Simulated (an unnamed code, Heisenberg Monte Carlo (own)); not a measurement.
# NaNiO2: the spin model worked by hand

The couplings of NaNiO2 come from one DFT run. What ordering temperature do they give in mean field, and can the program's values be reproduced by hand?

Method: PBEsol with U = 6 eV on Ni d; plane-wave spin-polarised DFT, collinear, default PAW files, exchange couplings from one run's states, in the unnamed code.

In doubt: couplings from runs with rigid moments are approximate, which bears on exchange couplings and what follows from them.

## 1. The starting structure

Symmetry: P6_3/mmc, No. 194, hexagonal system. The conventional cell has a = 2.999 Å, b = 2.999 Å, c = 10.679 Å, α = 90.00°, β = 90.00°, γ = 120.00°. Nearest to Na lie 6 O at 2.38 Å. Nearest to Ni lie 6 O at 2.02 Å. O has 3 Ni at 2.02 Å and 3 Na at 2.38 Å nearest. Farther neighbours and most contacts between anions are not listed.

## 2. What the run gave

input.yaml

```yaml
crystal:
  lattice:
    - [2.998778031, 0.0, 0.0]
    - [-1.4993890155, 2.5970179552, 0.0]
    - [0.0, 0.0, 10.679021]
  atoms:
    - { symbol: Na, position: [0.33333333, 0.66666667, 0.75] }
    - { symbol: Na, position: [0.66666667, 0.33333333, 0.25] }
    - { symbol: Ni, position: [0.0, 0.0, 0.0], spin: 1.3 }
    - { symbol: Ni, position: [0.0, 0.0, 0.5], spin: 1.3 }
    - { symbol: O, position: [0.66666667, 0.33333333, 0.902896] }
    - { symbol: O, position: [0.33333333, 0.66666667, 0.097104] }
    - { symbol: O, position: [0.33333333, 0.66666667, 0.402896] }
    - { symbol: O, position: [0.66666667, 0.33333333, 0.597104] }
magnetization:
  spin_polarized: true
kpoints:
  mp_grid: { grid: [10, 10, 2] }
  band_path:
    path:
      - [0.0, 0.0, 0.0]
      - [0.5, 0.0, 0.0]
      - [0.3333333333, 0.3333333333, 0.0]
      - [0.0, 0.0, 0.0]
      - [0.0, 0.0, 0.5]
      - [0.5, 0.0, 0.5]
      - [0.3333333333, 0.3333333333, 0.5]
    npoints: 11
hamiltonian:
  xc: pbesol
  hubbard:
    sites: [{ species: Ni, l: d, u_eff: 6.0, starting_ns: occupation_matrices }]
    projectors: ortho-atomic
scf:
  occupations: { method: fermi_dirac, width: 0.1 }
  lower_state_search: "off"
output:
  write_bands: true
  eigenstates:
    nscf_kmesh: { grid: [10, 10, 4] }
    top_band: c78
    exchange_couplings: { magnetic: [{ species: Ni }] }
checkpoint:
  read: ground.run
```

Started as:

```console
dft run input.yaml --threads 4 --pin off --max-ram 8192MiB --backend cpu --events-out ev --progress --plain --runs-dir out
```

Numbers of over 12 decimals in the logs are rounded to 6 here.

The log of the run:

```text
[...]
k-point 0 ↑: bands = [... 35 lower, 7.3504, 7.3916, 7.3916, 8.8595, 8.8595, 8.8963, 8.8963, 12.1376, ... 6 higher]
  k-point 1 ↑: bands = [... 35 lower, 7.3705, 7.3705, 7.3705, 8.8780, 8.8780, 8.8780, 8.8780, 12.8639, ... 6 higher]
  k-point 2 ↑: bands = [... 35 lower, 7.3087, 7.3468, 7.3711, 8.4704, 8.5591, 8.8032, 8.8379, 12.6251, ... 6 higher]
  k-point 27 ↓: bands = [... 35 lower, 6.1279, 6.5299, 6.5299, 11.2810, 11.2810, 11.3602, 11.3602, 16.6086, ... 6 higher]
Occupation matrices written to <dir>
[key lines of the parts left out:]
SCF converged after 14 iterations
Magnetization: 2.0000 μB (40.0000 up, 38.0000 down)
Free energy (F): -16799.390685 eV
Fermi energy:    8.301358 eV
```

Run time: 7 min. Hardware: 4 threads of Arm Neoverse V1, shared host; peak memory 2 GiB.

This run about the ferromagnetic state, at constrained moments, gave the couplings below. The convention is E = −Σ J_ij e_i·e_j over ordered pairs of unit vectors, so every pair counts twice and J > 0 favours parallel moments. The Ni atoms that carry the moments see the same couplings, so one of them stands for all; s is +1 for neighbours whose moment is parallel in this state and −1 for opposed ones.

```
distance (Å)  neighbours z   s  J (meV)
        3.00             6  +1     3.56
        5.19             6  +1   0.0225
        5.34             2  +1     2.01
        6.00             6  +1     3.77
        6.12            12  +1     0.27
```

Shells beyond 6.12 Å are left out: from this cut on the running sum stays, over the next shells, within 2.5 % of the sum out to 11.9 Å, so closeness to the program's value is partly built in; the exercise shows the formula.

## 3. The molecular field

In mean field each spin sees h = 2 J₀ m along its own direction, with J₀ = Σ z s J (the 2 comes from counting each pair twice). For classical unit spins m = coth x − 1/x with x = h/k_BT, which is x/3 for small x, so order sets in at k_BT = 2 J₀/3.

| distance (Å) | z × s × J | term (meV) | running J₀ (meV) | 2 J₀/3k_B (K) |
| --- | --- | --- | --- | --- |
| 3.00 | 6 × (+1) × (3.56) | 21.4 | 21.4 | 165 |
| 5.19 | 6 × (+1) × (0.0225) | 0.135 | 21.5 | 166 |
| 5.34 | 2 × (+1) × (2.01) | 4.02 | 25.5 | 197 |
| 6.00 | 6 × (+1) × (3.77) | 22.6 | 48.1 | 372 |
| 6.12 | 12 × (+1) × (0.27) | 3.24 | 51.4 | 397 |

With k_B = 0.08617 meV/K: T = 2 × 51.38 / (3 × 0.08617) = 397 K. The program, summing all shells, gives 395 K.

## 4. Energies of other orders

The energy of a collinear order is −Σ z s J a spin, with the signs s of that order. Summed by program over every pair out to 11.9 Å, against the free energies of self-consistent runs at a smearing of 0.1 eV (meV a magnetic atom, above «ferro ++»; q in fractions of the reciprocal vectors of the smallest cell):

| typed order | from the couplings | self-consistent | largest moment (μB) |
| --- | --- | --- | --- |
| antiferro q=(0,0,1/2) +−+− | 7.10 | 7.48 | 1.32 |
| antiferro +− | 14.2 | 15.7 | 1.32 |
| antiferro q=(0,1/2,0) +−+− | 32.6 | 39.6 | 1.33 |
| antiferro q=(0,1/2,1/2) +−+− | 35.7 | 43.1 | 1.33 |
| antiferro q=(0,1/2,0) +−−+ | 38.7 | 46.2 | 1.33 |

## 5. Results

| Item | Value |
| --- | --- |
| J₀ from the table | 51.4 meV |
| mean-field temperature by hand | 397 K |
| mean-field temperature of the program | 395 K |

The table gives J₀ = 51.4 meV and a mean-field temperature of 397 K, 0.60 % from the program's value. Summed by distance, the neighbours at 6.00 Å support the order most, with 22.6 meV. The couplings miss the energies of the other orders by up to 18 %; leaving out the last 1 Å of pairs moves the sums by up to 0.0289 meV. Fluctuations lower the estimate: 323 K by Tyablikov, 311 K by Monte Carlo (own code), smoothed heat-capacity peak and 348 K by its susceptibility peak, against 395 K in mean field.

To bear in mind: In sibling runs with other settings (the kind of rotation and the Hubbard U; 1 of 4 at rigid moments) the mean-field temperature, where this order stays the lowest by its couplings, runs from 236 to 312 K; it is not, or not firmly, in 1 (U = 0). This exercise is set only for crystals whose listed pairs give the program's mean-field value within 4 %, so that agreement is no test of the method. Temperatures are for classical spins of fixed length. The cell is a computed entry of a database, at its computed volume; whether it is the phase that this substance takes at low temperature was not checked, so the results belong to this structure alone. The program's own search for lower states was off in the run that this rests on. This state has no gap, for one spin at least. Whether the real crystal is a metal was not checked: correlation or a distortion that this level or cell lacks can open a gap in such compounds, and a U can create order in a metal.

[Logs and program files are shortened in this print: banners, set-up blocks, solver, clock and traceback lines can be left out without a mark of their own.]

[Logs are printed without paths, hosts, clocks, repeated set-up lines and the standing remarks that a program may print on its own settings, such as how far it seeks lower states.]

[Hosts, paths, dates, database ids (printed as entryN), source tags and the programs' standing remarks are cut or masked in the printed files.]

[Where a cell is said to come from a database of computed structures, the database is the Materials Project.]
